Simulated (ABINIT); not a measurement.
**AgCl (Pm-3m): a self-consistent loop beyond G0W0, cycle by cycle**

Wanted: G0W0 and self-consistent gaps of AgCl (Pm-3m), with the cost of the cycles.

Calculated with ABINIT 10.8.3; LDA and many-body steps on it, plane waves.

Report form: the programs' logs are mostly left out.

### 1. Set-up

The structure is cubic, space group Pm-3m (No. 221). The conventional cell has a = 3.434 Å, b = 3.434 Å, c = 3.434 Å, α = 90.00°, β = 90.00°, γ = 90.00°. Nearest to Ag lie 8 Cl at 2.97 Å. Nearest to Cl lie 8 Ag at 2.97 Å. Farther neighbours and most contacts between anions are not listed.

Structure file:

```cif
data_structure
_symmetry_space_group_name_H-M 'P 1'
_symmetry_Int_Tables_number 1
_cell_length_a 3.4340
_cell_length_b 3.4340
_cell_length_c 3.4340
_cell_angle_alpha 90.000
_cell_angle_beta 90.000
_cell_angle_gamma 90.000
_cell_volume 40.49
loop_
_atom_site_label
_atom_site_type_symbol
_atom_site_fract_x
_atom_site_fract_y
_atom_site_fract_z
_atom_site_occupancy
Ag1 Ag 0.00000 0.00000 0.00000 1
Cl2 Cl 0.50000 0.50000 0.50000 1
```

The cell and positions are those that the Materials Project relaxed with its own functionals (PBE, PBE+U or r2SCAN), kept fixed. This is not the form that AgCl usually takes at ambient conditions.

### 2. Empty states on the mesh, 4×4×4 mesh, 68 bands

This step: ABINIT 10.8.3; DFT, LDA, plane waves, norm-conserving pseudopotentials.

The sums over transitions need many empty states on a uniform mesh; this step solves for them.

run.abi

```
acell 3*1.0 Angstrom
rprim 
  3.433973000000 0.000000000000 0.000000000000
  0.000000000000 3.433973000000 0.000000000000
  0.000000000000 0.000000000000 3.433973000000
ntypat 2
znucl 47 17
natom 2
typat 1 2
xred 
  0.000000000000 0.000000000000 0.000000000000
  0.500000000000 0.500000000000 0.500000000000
pp_dirpath "pseudos"
pseudos "Ag.upf, Cl.upf"
ecut 39
ngkpt 4 4 4
nshiftk 1
shiftk 0 0 0
kptopt 1
chksymbreak 0
iscf -2
irdden 1
istwfk *1
nband 68
nbdbuf 6
tolwfr 1e-09
nstep 60
prtvol 0
indata_prefix "in"
outdata_prefix "out"
tmpdata_prefix "tmp"
```

On the command line:

```console
$ OMP_NUM_THREADS=1 mpirun -n 4 abinit run.abi > log
```

The job ended after 15 s (4 MPI ranks of Arm Neoverse V1, shared host; peak memory 0.28 GiB).

This step gave:

```yaml
gap: 0.2732 eV
k_of_the_valence_top: 0.5, 0, 0
k_of_the_conduction_bottom: 0, 0, 0
least_direct_gap: 1.787 eV
k_points_computed: 10
lowest_point_of_the_top_converged_band_above_the_valence_top: 57.5083 eV
```

On this mesh the gap is 0.273 eV.

The density comes from a self-consistent run that is not shown.

### 3. Screening, 4×4×4 mesh, 62 bands, screening to 130.6 eV

The RPA dielectric matrix is built and inverted for each q.

This step: RPA screening on LDA, plane waves, norm-conserving pseudopotentials.

run.abi, as its differences from that of step 2:

```diff
@@ -20,10 +20,11 @@
 chksymbreak 0
-iscf -2
-irdden 1
 istwfk *1
-nband 68
-nbdbuf 6
-tolwfr 1e-09
-nstep 60
-prtvol 0
+occopt 1
+irdwfk 1
+optdriver 3
+nband 62
+ecuteps 4.8
+inclvkb 2
+awtr 1
+symchi 1
 indata_prefix "in"
```

It took 14 s on 4 MPI ranks; peak memory 0.61 GiB; 58 s of CPU time.

Numbers from this step:

- ε∞ with local fields, on this mesh, along the program's q direction: 8.351
- the same without local fields: 8.801
- plasma frequency: 29.75 eV
- plane waves in the screening matrix: 147

Local fields lower ε∞ by 5 %. On a Γ-centred mesh this coarse the value itself is usually too large, while a short band sum pulls it down.

### 4. G0W0

The self-energy is evaluated for the states that the input lists, and the levels follow from it, in one-shot runs by the linearised quasiparticle equation.

This step: G0W0 on LDA, plane waves, norm-conserving pseudopotentials.

run.abi, as its differences from that of step 3:

```diff
@@ -23,8 +23,17 @@
 irdwfk 1
-optdriver 3
+optdriver 4
 nband 62
+gwcalctyp 0
+ecutsigx 39
+symsigma 1
+nkptgw 2
+kptgw 
+  0.5000000000 0.0000000000 0.0000000000
+  0.0000000000 0.0000000000 0.0000000000
+bdgw 
+  12 15
+  11 16
 ecuteps 4.8
-inclvkb 2
-awtr 1
-symchi 1
+irdscr 1
+ppmodel 1
 indata_prefix "in"
```

Elapsed: 5.4 s, on 4 MPI ranks; peak memory 0.64 GiB.

This step gave:

- G0W0 gap on the points computed: 1.704 eV
- starting gap on the mesh: 0.2732 eV
- k of the valence top: 0.5, 0, 0
- k of the conduction bottom: 0, 0, 0
- Z at the valence top: 0.787
- Z at the conduction bottom: 0.819
- least direct G0W0 gap on the computed points: 3.29 eV

The gap on the mesh goes from 0.27 eV to 1.70 eV, a correction of +1.43 eV.

### 5. evGW0, cycle 1

This step: evGW0 on LDA, plane waves, norm-conserving pseudopotentials.

run.abi, as its differences from that of step 4:

```diff
@@ -25,12 +25,28 @@
 nband 62
-gwcalctyp 0
+gwcalctyp 10
 ecutsigx 39
 symsigma 1
-nkptgw 2
+nkptgw 10
 kptgw 
+  0.0000000000 0.0000000000 0.0000000000
+  0.2500000000 0.0000000000 0.0000000000
   0.5000000000 0.0000000000 0.0000000000
-  0.0000000000 0.0000000000 0.0000000000
+  0.2500000000 0.2500000000 0.0000000000
+  0.5000000000 0.2500000000 0.0000000000
+  0.5000000000 0.5000000000 0.0000000000
+  0.2500000000 0.2500000000 0.2500000000
+  0.5000000000 0.2500000000 0.2500000000
+  0.5000000000 0.5000000000 0.2500000000
+  0.5000000000 0.5000000000 0.5000000000
 bdgw 
-  12 15
-  11 16
+  6 32
+  6 32
+  6 32
+  6 32
+  6 32
+  6 32
+  6 32
+  6 32
+  6 32
+  6 32
 ecuteps 4.8
```

Wall time 2.3 min (4 MPI ranks); peak memory 1.8 GiB.

This step gave:

```
quasiparticle gap on the mesh                         : 2.053 eV
gap of the density functional on the mesh             : 0.2732 eV
k of the valence top                                  : 0.5, 0, 0
k of the conduction bottom                            : 0, 0, 0
Z at the valence top                                  : 0.787
Z at the conduction bottom                            : 0.819
least direct quasiparticle gap on the computed points : 3.662 eV
```

Against G0W0 in ABINIT (4×4×4 mesh, 62 bands, screening to 130.6 eV, Godby-Needs plasmon pole), the gap moves by +0.349 eV. This first cycle still uses the starting levels; it takes the full correction, at all points of the mesh, and its linearised value is 1.704 eV.

### 6. evGW0, cycle 2

The corrected levels of the last cycle go back in.

run.abi, as its differences from that of step 5:

```diff
@@ -54,2 +54,3 @@
 ppmodel 1
+irdqps 1
 indata_prefix "in"
```

Wall time 2.3 min (4 MPI ranks); peak memory 1.8 GiB; 9 min of CPU time.

This step gave:

* quasiparticle gap on the mesh: 1.907 eV
* gap of the density functional on the mesh: 0.2732 eV
* k of the valence top: 0.5, 0, 0
* k of the conduction bottom: 0, 0, 0
* least direct quasiparticle gap on the computed points: 3.479 eV

Against the cycle before, the gap moves by −0.146 eV.

### 7. evGW0, cycle 3

run.abi is that of step 6.

Wall time 2.3 min (4 MPI ranks); peak memory 1.8 GiB; 9 min of CPU time.

This step gave:

* quasiparticle gap on the mesh: 1.921 eV
* gap of the density functional on the mesh: 0.2732 eV
* k of the valence top: 0.5, 0, 0
* k of the conduction bottom: 0, 0, 0
* least direct quasiparticle gap on the computed points: 3.501 eV

Against the cycle before, the gap moves by +0.014 eV.

### 8. evGW0, cycle 4

run.abi is that of step 7.

It took 2.3 min on 4 MPI ranks; peak memory 1.8 GiB.

Numbers from this step:

```
quasiparticle gap on the mesh                         : 1.92 eV
gap of the density functional on the mesh             : 0.2732 eV
k of the valence top                                  : 0.5, 0, 0
k of the conduction bottom                            : 0, 0, 0
least direct quasiparticle gap on the computed points : 3.498 eV
```

Against the cycle before, the gap moves by −0.001 eV.

### 9. Screening, 4×4×4 mesh, 62 bands, screening to 130.6 eV

This step: RPA screening on LDA, plane waves, norm-conserving pseudopotentials.

run.abi

```
acell 3*1.0 Angstrom
rprim 
  3.433973000000 0.000000000000 0.000000000000
  0.000000000000 3.433973000000 0.000000000000
  0.000000000000 0.000000000000 3.433973000000
ntypat 2
znucl 47 17
natom 2
typat 1 2
xred 
  0.000000000000 0.000000000000 0.000000000000
  0.500000000000 0.500000000000 0.500000000000
pp_dirpath "pseudos"
pseudos "Ag.upf, Cl.upf"
ecut 39
ngkpt 4 4 4
nshiftk 1
shiftk 0 0 0
kptopt 1
chksymbreak 0
istwfk *1
occopt 1
irdwfk 1
optdriver 3
nband 62
ecuteps 4.8
inclvkb 2
awtr 1
symchi 1
gwcalctyp 10
mbpt_sciss 1.744 eV
nqptdm 1
qptdm 
  0 0 0
indata_prefix "in"
outdata_prefix "out"
tmpdata_prefix "tmp"
```

The job ended after 4.7 s (4 MPI ranks; peak memory 0.47 GiB).

This step gave:

```
ε∞ with local fields, on this mesh, along the program's q direction : 6.080
the same without local fields                                       : 6.425
plasma frequency                                                    : 29.75 eV
plane waves in the screening matrix                                 : 147
```

This screening uses the functional's bands under a rigid shift, the mean opening of the cycle before.

### 10. Screening, 4×4×4 mesh, 62 bands, screening to 130.6 eV

This step: RPA screening on LDA from quasiparticle energies, plane waves, norm-conserving pseudopotentials.

run.abi, as its differences from that of step 9:

```diff
@@ -29,7 +29,15 @@
 symchi 1
+irdqps 1
 gwcalctyp 10
-mbpt_sciss 1.744 eV
-nqptdm 1
+nqptdm 9
 qptdm 
-  0 0 0
+  0.2500000000 0.0000000000 0.0000000000
+  0.5000000000 0.0000000000 0.0000000000
+  0.2500000000 0.2500000000 0.0000000000
+  0.5000000000 0.2500000000 0.0000000000
+  0.5000000000 0.5000000000 0.0000000000
+  0.2500000000 0.2500000000 0.2500000000
+  0.5000000000 0.2500000000 0.2500000000
+  0.5000000000 0.5000000000 0.2500000000
+  0.5000000000 0.5000000000 0.5000000000
 indata_prefix "in"
```

mrgscr.stdin

```
2
merged
q0_SCR
out_SCR
1
```

On the command line:

```console
$ OMP_NUM_THREADS=1 mpirun -n 4 abinit run.abi > log; mrgscr < mrgscr.stdin
```

Run time: 13 s. Hardware: 4 MPI ranks; peak memory 0.57 GiB.

Numbers from this step:

| Property | Result |
| --- | --- |
| plasma frequency | 29.75 eV |
| plane waves in the screening matrix | 147 |

This screening reads the quasiparticle levels of the cycle before.

### 11. evGW, cycle 1

This step: evGW on LDA, plane waves, norm-conserving pseudopotentials.

run.abi, as its differences from that of step 10:

```diff
@@ -23,12 +23,10 @@
 irdwfk 1
-optdriver 3
+optdriver 4
 nband 62
-ecuteps 4.8
-inclvkb 2
-awtr 1
-symchi 1
-irdqps 1
 gwcalctyp 10
-nqptdm 9
-qptdm 
+ecutsigx 39
+symsigma 1
+nkptgw 10
+kptgw 
+  0.0000000000 0.0000000000 0.0000000000
   0.2500000000 0.0000000000 0.0000000000
@@ -42,2 +40,17 @@
   0.5000000000 0.5000000000 0.5000000000
+bdgw 
+  6 32
+  6 32
+  6 32
+  6 32
+  6 32
+  6 32
+  6 32
+  6 32
+  6 32
+  6 32
+ecuteps 4.8
+irdscr 1
+ppmodel 1
+irdqps 1
 indata_prefix "in"
```

On the command line:

```console
$ OMP_NUM_THREADS=1 mpirun -n 4 abinit run.abi > log
```

The job ended after 2.3 min (4 MPI ranks; peak memory 1.8 GiB; 9.1 min of CPU time).

Numbers from this step:

```yaml
quasiparticle_gap_on_the_mesh: 2.308 eV
gap_of_the_density_functional_on_the_mesh: 0.2732 eV
k_of_the_valence_top: 0.5, 0, 0
k_of_the_conduction_bottom: 0, 0, 0
least_direct_quasiparticle_gap_on_the_computed_points: 3.886 eV
```

Against G0W0 in ABINIT (4×4×4 mesh, 62 bands, screening to 130.6 eV, Godby-Needs plasmon pole), the gap moves by +0.604 eV.

### 12. Screening, 4×4×4 mesh, 62 bands, screening to 130.6 eV

This step: RPA screening on LDA, plane waves, norm-conserving pseudopotentials.

run.abi

```
acell 3*1.0 Angstrom
rprim 
  3.433973000000 0.000000000000 0.000000000000
  0.000000000000 3.433973000000 0.000000000000
  0.000000000000 0.000000000000 3.433973000000
ntypat 2
znucl 47 17
natom 2
typat 1 2
xred 
  0.000000000000 0.000000000000 0.000000000000
  0.500000000000 0.500000000000 0.500000000000
pp_dirpath "pseudos"
pseudos "Ag.upf, Cl.upf"
ecut 39
ngkpt 4 4 4
nshiftk 1
shiftk 0 0 0
kptopt 1
chksymbreak 0
istwfk *1
occopt 1
irdwfk 1
optdriver 3
nband 62
ecuteps 4.8
inclvkb 2
awtr 1
symchi 1
gwcalctyp 10
mbpt_sciss 2.177 eV
nqptdm 1
qptdm 
  0 0 0
indata_prefix "in"
outdata_prefix "out"
tmpdata_prefix "tmp"
```

The job ended after 4.7 s (4 MPI ranks; peak memory 0.47 GiB; 19 s of CPU time).

Numbers from this step:

* ε∞ with local fields, on this mesh, along the program's q direction: 5.753
* the same without local fields: 6.080
* plasma frequency: 29.75 eV
* plane waves in the screening matrix: 147

This screening uses the functional's bands under a rigid shift, the mean opening of the cycle before.

### 13. Screening, 4×4×4 mesh, 62 bands, screening to 130.6 eV

This step: RPA screening on LDA from quasiparticle energies, plane waves, norm-conserving pseudopotentials.

run.abi, as its differences from that of step 12:

```diff
@@ -29,7 +29,15 @@
 symchi 1
+irdqps 1
 gwcalctyp 10
-mbpt_sciss 2.177 eV
-nqptdm 1
+nqptdm 9
 qptdm 
-  0 0 0
+  0.2500000000 0.0000000000 0.0000000000
+  0.5000000000 0.0000000000 0.0000000000
+  0.2500000000 0.2500000000 0.0000000000
+  0.5000000000 0.2500000000 0.0000000000
+  0.5000000000 0.5000000000 0.0000000000
+  0.2500000000 0.2500000000 0.2500000000
+  0.5000000000 0.2500000000 0.2500000000
+  0.5000000000 0.5000000000 0.2500000000
+  0.5000000000 0.5000000000 0.5000000000
 indata_prefix "in"
```

mrgscr.stdin is that of step 10.

On the command line:

```console
$ OMP_NUM_THREADS=1 mpirun -n 4 abinit run.abi > log; mrgscr < mrgscr.stdin
```

Wall time 13 s (4 MPI ranks); peak memory 0.57 GiB.

Numbers from this step:

```
plasma frequency                    : 29.75 eV
plane waves in the screening matrix : 147
```

This screening reads the quasiparticle levels of the cycle before.

### 14. evGW, cycle 2

This step: evGW on LDA, plane waves, norm-conserving pseudopotentials.

run.abi, as its differences from that of step 13:

```diff
@@ -23,12 +23,10 @@
 irdwfk 1
-optdriver 3
+optdriver 4
 nband 62
-ecuteps 4.8
-inclvkb 2
-awtr 1
-symchi 1
-irdqps 1
 gwcalctyp 10
-nqptdm 9
-qptdm 
+ecutsigx 39
+symsigma 1
+nkptgw 10
+kptgw 
+  0.0000000000 0.0000000000 0.0000000000
   0.2500000000 0.0000000000 0.0000000000
@@ -42,2 +40,17 @@
   0.5000000000 0.5000000000 0.5000000000
+bdgw 
+  6 32
+  6 32
+  6 32
+  6 32
+  6 32
+  6 32
+  6 32
+  6 32
+  6 32
+  6 32
+ecuteps 4.8
+irdscr 1
+ppmodel 1
+irdqps 1
 indata_prefix "in"
```

On the command line:

```console
$ OMP_NUM_THREADS=1 mpirun -n 4 abinit run.abi > log
```

Run time: 2.3 min. Hardware: 4 MPI ranks; peak memory 1.8 GiB.

Numbers from this step:

- quasiparticle gap on the mesh: 2.379 eV
- gap of the density functional on the mesh: 0.2732 eV
- k of the valence top: 0.5, 0, 0
- k of the conduction bottom: 0, 0, 0
- least direct quasiparticle gap on the computed points: 3.951 eV

Against the cycle before, the gap moves by +0.071 eV.

### 15. Screening, 4×4×4 mesh, 62 bands, screening to 130.6 eV

This step: RPA screening on LDA, plane waves, norm-conserving pseudopotentials.

run.abi

```
acell 3*1.0 Angstrom
rprim 
  3.433973000000 0.000000000000 0.000000000000
  0.000000000000 3.433973000000 0.000000000000
  0.000000000000 0.000000000000 3.433973000000
ntypat 2
znucl 47 17
natom 2
typat 1 2
xred 
  0.000000000000 0.000000000000 0.000000000000
  0.500000000000 0.500000000000 0.500000000000
pp_dirpath "pseudos"
pseudos "Ag.upf, Cl.upf"
ecut 39
ngkpt 4 4 4
nshiftk 1
shiftk 0 0 0
kptopt 1
chksymbreak 0
istwfk *1
occopt 1
irdwfk 1
optdriver 3
nband 62
ecuteps 4.8
inclvkb 2
awtr 1
symchi 1
gwcalctyp 10
mbpt_sciss 2.257 eV
nqptdm 1
qptdm 
  0 0 0
indata_prefix "in"
outdata_prefix "out"
tmpdata_prefix "tmp"
```

Run time: 4.8 s. Hardware: 4 MPI ranks; peak memory 0.47 GiB.

This step gave:

* ε∞ with local fields, on this mesh, along the program's q direction: 5.698
* the same without local fields: 6.022
* plasma frequency: 29.75 eV
* plane waves in the screening matrix: 147

This screening uses the functional's bands under a rigid shift, the mean opening of the cycle before.

### 16. Screening, 4×4×4 mesh, 62 bands, screening to 130.6 eV

This step: RPA screening on LDA from quasiparticle energies, plane waves, norm-conserving pseudopotentials.

run.abi, as its differences from that of step 15:

```diff
@@ -29,7 +29,15 @@
 symchi 1
+irdqps 1
 gwcalctyp 10
-mbpt_sciss 2.257 eV
-nqptdm 1
+nqptdm 9
 qptdm 
-  0 0 0
+  0.2500000000 0.0000000000 0.0000000000
+  0.5000000000 0.0000000000 0.0000000000
+  0.2500000000 0.2500000000 0.0000000000
+  0.5000000000 0.2500000000 0.0000000000
+  0.5000000000 0.5000000000 0.0000000000
+  0.2500000000 0.2500000000 0.2500000000
+  0.5000000000 0.2500000000 0.2500000000
+  0.5000000000 0.5000000000 0.2500000000
+  0.5000000000 0.5000000000 0.5000000000
 indata_prefix "in"
```

mrgscr.stdin is that of step 13.

On the command line:

```console
$ OMP_NUM_THREADS=1 mpirun -n 4 abinit run.abi > log; mrgscr < mrgscr.stdin
```

Run time: 13 s. Hardware: 4 MPI ranks; peak memory 0.57 GiB; 50 s of CPU time.

This step gave:

```
plasma frequency                    : 29.75 eV
plane waves in the screening matrix : 147
```

This screening reads the quasiparticle levels of the cycle before.

[end of part 1 of 2]

[Paths, hosts, dates, memory and timing lines, banners, echoed tables and standing remarks are left out of the program output.]

[Logs are printed without paths, hosts, clocks, repeated set-up lines and the standing remarks that a program may print on its own settings, such as how far it seeks lower states.]

[Runs of the session that timed out or met a known fault of the program may be left out.]

[Hosts, paths, dates, database ids (printed as entryN), source tags and the programs' standing remarks are cut or masked in the printed files.]

[G0W0 gaps are taken among the corrected bands and points alone; a level outside them can change the order at an edge.]

[Where the unnamed code stands beside ABINIT at settings called matched, ABINIT's density can come from a denser mesh and the files from another edition; pairs whose starting gaps differed by over 0.03 eV were left out, so agreement reads better than it is.]
